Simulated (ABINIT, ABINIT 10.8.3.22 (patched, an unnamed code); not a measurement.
# A GW chain in ABINIT: LiF (Griceite)

Wanted: ground state, empty states, screening and self-energy for LiF (Griceite).

Method: LDA and many-body steps on it, plane waves, in ABINIT 10.8.3.22 (patched build).

This is a report of a sequence of runs, with most program output left out.

## 1. The starting structure

Symmetry: Fm-3m, No. 225, cubic system. Conventional cell: a = 4.028 Å, b = 4.028 Å, c = 4.028 Å, α = 90.00°, β = 90.00°, γ = 90.00°. Nearest to Li lie 6 F at 2.01 Å. Nearest to F lie 6 Li at 2.01 Å. Farther neighbours and most contacts between anions are not listed.

The cell and positions come from the Crystallography Open Database and are kept as given unless a step says otherwise.

## 2. Ground state

This step: ABINIT 10.8.3.22 (patched build); DFT, LDA, plane waves, norm-conserving pseudopotentials.

The ground-state density comes first.

run.abi reads:

```
acell 3*1.0 Angstrom
rprim 
  -0.000000000000 2.014000000000 2.014000000000
  2.014000000000 -0.000000000000 2.014000000000
  2.014000000000 2.014000000000 -0.000000000000
ntypat 2
znucl 3 9
natom 2
typat 1 2
xred 
  0.000000000000 0.000000000000 0.000000000000
  0.500000000000 0.500000000000 0.500000000000
pp_dirpath "pseudos"
pseudos "Li.upf, F.upf"
ecut 36
ngkpt 8 8 8
nshiftk 1
shiftk 0 0 0
kptopt 1
chksymbreak 0
nband 10
occopt 1
tolvrs 1e-10
nstep 60
prtwf 0
optforces 0
optstress 0
indata_prefix "in"
outdata_prefix "out"
tmpdata_prefix "tmp"
```

The run is started by

```console
> abinit run.abi > log
```

Elapsed: 4.9 s, on 1 MPI rank of Intel Xeon 6975P-C (Granite Rapids), shared host; peak memory 0.06 GiB.

Numbers from this step:

- total energy: -866.1379 eV
- gap: 8.864 eV
- k of the valence top: 0, 0, 0
- k of the conduction bottom: 0, 0, 0
- least direct gap: 8.864 eV

The gap is direct, at Γ.

## 3. Bands along the symmetry lines

The cheap functional maps the bands first; the places of the edges decide which points the dearer methods must see.

run.abi reads:

```
acell 3*1.0 Angstrom
rprim 
  -0.000000000000 2.014000000000 2.014000000000
  2.014000000000 -0.000000000000 2.014000000000
  2.014000000000 2.014000000000 -0.000000000000
ntypat 2
znucl 3 9
natom 2
typat 1 2
xred 
  0.000000000000 0.000000000000 0.000000000000
  0.500000000000 0.500000000000 0.500000000000
pp_dirpath "pseudos"
pseudos "Li.upf, F.upf"
ecut 36
iscf -2
irdden 1
kptopt 0
nkpt 50
kpt 
  0.00000000 0.00000000 0.00000000
  0.06250000 0.00000000 0.06250000
  0.12500000 0.00000000 0.12500000
  0.18750000 0.00000000 0.18750000
  0.25000000 0.00000000 0.25000000
  0.31250000 0.00000000 0.31250000
  0.37500000 0.00000000 0.37500000
  0.43750000 0.00000000 0.43750000
  0.50000000 0.00000000 0.50000000
  0.51562500 0.03125000 0.51562500
  0.53125000 0.06250000 0.53125000
  0.54687500 0.09375000 0.54687500
  0.56250000 0.12500000 0.56250000
  0.57812500 0.15625000 0.57812500
  0.59375000 0.18750000 0.59375000
  0.60937500 0.21875000 0.60937500
  0.62500000 0.25000000 0.62500000
  0.37500000 0.37500000 0.75000000
  0.32812500 0.32812500 0.65625000
  0.28125000 0.28125000 0.56250000
  0.23437500 0.23437500 0.46875000
  0.18750000 0.18750000 0.37500000
  0.14062500 0.14062500 0.28125000
  0.09375000 0.09375000 0.18750000
  0.04687500 0.04687500 0.09375000
  0.00000000 0.00000000 0.00000000
  0.06250000 0.06250000 0.06250000
  0.12500000 0.12500000 0.12500000
  0.18750000 0.18750000 0.18750000
  0.25000000 0.25000000 0.25000000
  0.31250000 0.31250000 0.31250000
  0.37500000 0.37500000 0.37500000
  0.43750000 0.43750000 0.43750000
  0.50000000 0.50000000 0.50000000
  0.50000000 0.46875000 0.53125000
  0.50000000 0.43750000 0.56250000
  0.50000000 0.40625000 0.59375000
  0.50000000 0.37500000 0.62500000
  0.50000000 0.34375000 0.65625000
  0.50000000 0.31250000 0.68750000
  0.50000000 0.28125000 0.71875000
  0.50000000 0.25000000 0.75000000
  0.50000000 0.21875000 0.71875000
  0.50000000 0.18750000 0.68750000
  0.50000000 0.15625000 0.65625000
  0.50000000 0.12500000 0.62500000
  0.50000000 0.09375000 0.59375000
  0.50000000 0.06250000 0.56250000
  0.50000000 0.03125000 0.53125000
  0.50000000 0.00000000 0.50000000
istwfk *1
nband 12
nbdbuf 2
tolwfr 1e-08
nstep 40
prtwf 0
prtvol 0
indata_prefix "in"
outdata_prefix "out"
tmpdata_prefix "tmp"
```

The run is started by

```console
> abinit run.abi > log
```

Elapsed: 4.1 s, on 1 MPI rank; peak memory 0.07 GiB.

Numbers from this step:

- gap: 8.863 eV
- k of the valence top: 0.0469, 0.0469, 0.0938
- k of the conduction bottom: 0, 0, 0
- least direct gap: 8.864 eV

The gap is 8.863 eV, −0.001 eV from the run before at this level.

Electronic bands along the path, in eV, zero at the top of the highest filled band; v1 is the highest filled band, c1 the lowest empty one:

```csv
point,v4,v3,v2,v1,c1,c2,c3,c4
Γ,-19.51,0.00,0.00,0.00,8.86,23.50,23.50,23.50
halfway,-19.20,-1.46,-0.52,-0.52,11.14,18.38,19.36,20.19
X,-18.78,-3.09,-1.02,-1.02,14.43,16.10,17.19,19.79
halfway,-18.79,-2.96,-1.21,-0.95,14.44,15.44,17.39,19.62
U,-18.83,-2.57,-1.60,-0.75,14.11,14.52,18.12,19.23
jump to K,-18.83,-2.57,-1.60,-0.75,14.11,14.52,18.12,19.23
halfway,-19.20,-1.53,-0.78,-0.09,10.80,16.57,19.55,19.74
Γ,-19.51,0.00,0.00,0.00,8.86,23.50,23.50,23.50
halfway,-19.30,-1.39,-0.12,-0.12,10.07,17.56,20.13,20.13
L,-19.07,-2.56,-0.23,-0.23,10.43,16.39,18.47,18.47
halfway,-18.94,-2.38,-1.26,-0.49,12.17,15.36,18.53,18.83
W,-18.81,-2.14,-2.14,-0.81,14.67,14.67,17.05,18.95
halfway,-18.80,-2.83,-1.37,-0.92,14.46,15.33,17.13,19.34
X,-18.78,-3.09,-1.02,-1.02,14.43,16.10,17.19,19.79
```

## 4. Empty states on the mesh, 6×6×6 mesh, 23 bands

The sums over transitions need many empty states on a uniform mesh; this step solves for them.

run.abi reads:

```
acell 3*1.0 Angstrom
rprim 
  -0.000000000000 2.014000000000 2.014000000000
  2.014000000000 -0.000000000000 2.014000000000
  2.014000000000 2.014000000000 -0.000000000000
ntypat 2
znucl 3 9
natom 2
typat 1 2
xred 
  0.000000000000 0.000000000000 0.000000000000
  0.500000000000 0.500000000000 0.500000000000
pp_dirpath "pseudos"
pseudos "Li.upf, F.upf"
ecut 36
ngkpt 6 6 6
nshiftk 1
shiftk 0 0 0
kptopt 1
chksymbreak 0
iscf -2
irdden 1
istwfk *1
nband 23
nbdbuf 4
tolwfr 1e-09
nstep 60
prtvol 0
indata_prefix "in"
outdata_prefix "out"
tmpdata_prefix "tmp"
```

The run is started by

```console
> abinit run.abi > log
```

Elapsed: 3.2 s, on 1 MPI rank; peak memory 0.06 GiB.

Numbers from this step:

```yaml
gap: 8.864 eV
k_of_the_valence_top: 0, 0, 0
k_of_the_conduction_bottom: 0, 0, 0
least_direct_gap: 8.864 eV
k_points_computed: 16
lowest_point_of_the_top_converged_band_above_the_valence_top: 47.86 eV
```

On this mesh the gap is 8.864 eV.

## 5. Screening, 6×6×6 mesh, 19 bands, screening to 119.7 eV

The RPA dielectric matrix is built and inverted for each q.

This step: RPA screening on LDA, plane waves, norm-conserving pseudopotentials.

Changes to run.abi since step 4:

```diff
@@ -20,10 +20,11 @@
 chksymbreak 0
-iscf -2
-irdden 1
 istwfk *1
-nband 23
-nbdbuf 4
-tolwfr 1e-09
-nstep 60
-prtvol 0
+occopt 1
+irdwfk 1
+optdriver 3
+nband 19
+ecuteps 4.4
+inclvkb 2
+awtr 1
+symchi 1
 indata_prefix "in"
```

The run is started by

```console
> abinit run.abi > log
```

Run time: 6.4 s. Hardware: 1 MPI rank; peak memory 0.11 GiB.

Numbers from this step:

| Item | Value |
| --- | --- |
| ε∞ with local fields, on this mesh, along the program's q direction | 2.014 |
| the same without local fields | 2.098 |
| plasma frequency | 29.05 eV |
| plane waves in the screening matrix | 59 |

Local fields lower ε∞ by 4 %.

## 6. Self-energy, 6×6×6 mesh, 19 bands, screening to 119.7 eV

The self-energy is evaluated for the states that the input lists, and the levels follow from it, in one-shot runs by the linearised quasiparticle equation.

This step: G0W0 on LDA, plane waves, norm-conserving pseudopotentials.

Changes to run.abi since step 5:

```diff
@@ -23,8 +23,15 @@
 irdwfk 1
-optdriver 3
+optdriver 4
 nband 19
+gwcalctyp 0
+ecutsigx 36
+symsigma 1
+nkptgw 1
+kptgw 
+  0.0000000000 0.0000000000 0.0000000000
+bdgw 
+  3 9
 ecuteps 4.4
-inclvkb 2
-awtr 1
-symchi 1
+irdscr 1
+ppmodel 1
 indata_prefix "in"
```

The run is started by

```console
> abinit run.abi > log
```

It took 1.4 s on 1 MPI rank; peak memory 0.13 GiB.

Numbers from this step:

```
G0W0 gap on the points computed              : 13.58 eV
starting gap on the mesh                     : 8.864 eV
k of the valence top                         : 0, 0, 0
k of the conduction bottom                   : 0, 0, 0
Z at the valence top                         : 0.826
Z at the conduction bottom                   : 0.89
least direct G0W0 gap on the computed points : 13.58 eV
```

The gap on the mesh goes from 8.86 eV to 13.58 eV, a correction of +4.72 eV.

Limits: finite bands, cutoff and mesh. v1 is the top filled band, c1 the lowest empty one. Levels before and after the correction, in eV, zero at the valence-band top of each column:

|  | conduction bottom | valence top |
| --- | --- | --- |
| Kohn-Sham | 8.86 | 0.00 |
| G0W0 | 13.58 | 0.00 |

```
             level  energy (eV)
Kohn-Sham  Γ v3-v1        0.000
Kohn-Sham     Γ c1        8.864
Kohn-Sham  Γ c2-c4       23.499
     G0W0  Γ v3-v1        0.000
     G0W0     Γ c1       13.581
     G0W0  Γ c2-c4       29.468
```

## 7. Where the time went

Times are wall times on 1 MPI rank of Intel Xeon 6975P-C (Granite Rapids), shared host, good to a factor of about two.

```csv
step,time,share,memory (GiB)
ground state,4.9 s,24 %,0.06
bands along the symmetry lines,4.1 s,20 %,0.07
empty states on the mesh,3.2 s,16 %,0.06
screening,6.4 s,32 %,0.11
self-energy,1.4 s,7 %,0.13
```

## 8. Summary of results

```
LDA gap              : 8.86 eV, indirect (only 1 meV under the direct gap)
G0W0 gap on the mesh : 13.58 eV
GW settings          : 6×6×6 mesh, 19 bands, screening to 119.7 eV, Godby-Needs plasmon pole
known limits         : not at the basis limit
```

**Reading.** G0W0 moves the gap on the mesh from 8.86 eV to 13.58 eV (+4.72 eV), with Z of 0.83 and 0.89 at the edges. Local fields lower the RPA ε∞ on this mesh from 2.10 to 2.01. Only 1 of the mesh's irreducible points was corrected, so a valley elsewhere could overtake. Bands and cutoff are finite, so the gap is not at the basis limit. The miss can reach some tenths of an eV and take either sign; the mesh is an error of its own. In the G0W0 run levels were corrected at 1 k point alone, so a gap called «on the mesh» is the least over those, and an edge elsewhere would be missed.

[Paths, hosts, dates, memory and timing lines, banners, echoed tables and standing remarks are left out of the program output.]

[Logs are printed without paths, hosts, clocks, repeated set-up lines and the standing remarks that a program may print on its own settings, such as how far it seeks lower states.]

[Runs of the session that timed out or met a known fault of the program may be left out.]

[Hosts, paths, dates, database ids (printed as entryN), source tags and the programs' standing remarks are cut or masked in the printed files.]

[G0W0 gaps are taken among the corrected bands and points alone; a level outside them can change the order at an edge.]

[Where the unnamed code stands beside ABINIT at settings called matched, ABINIT's density can come from a denser mesh and the files from another edition; pairs whose starting gaps differed by over 0.03 eV were left out, so agreement reads better than it is.]
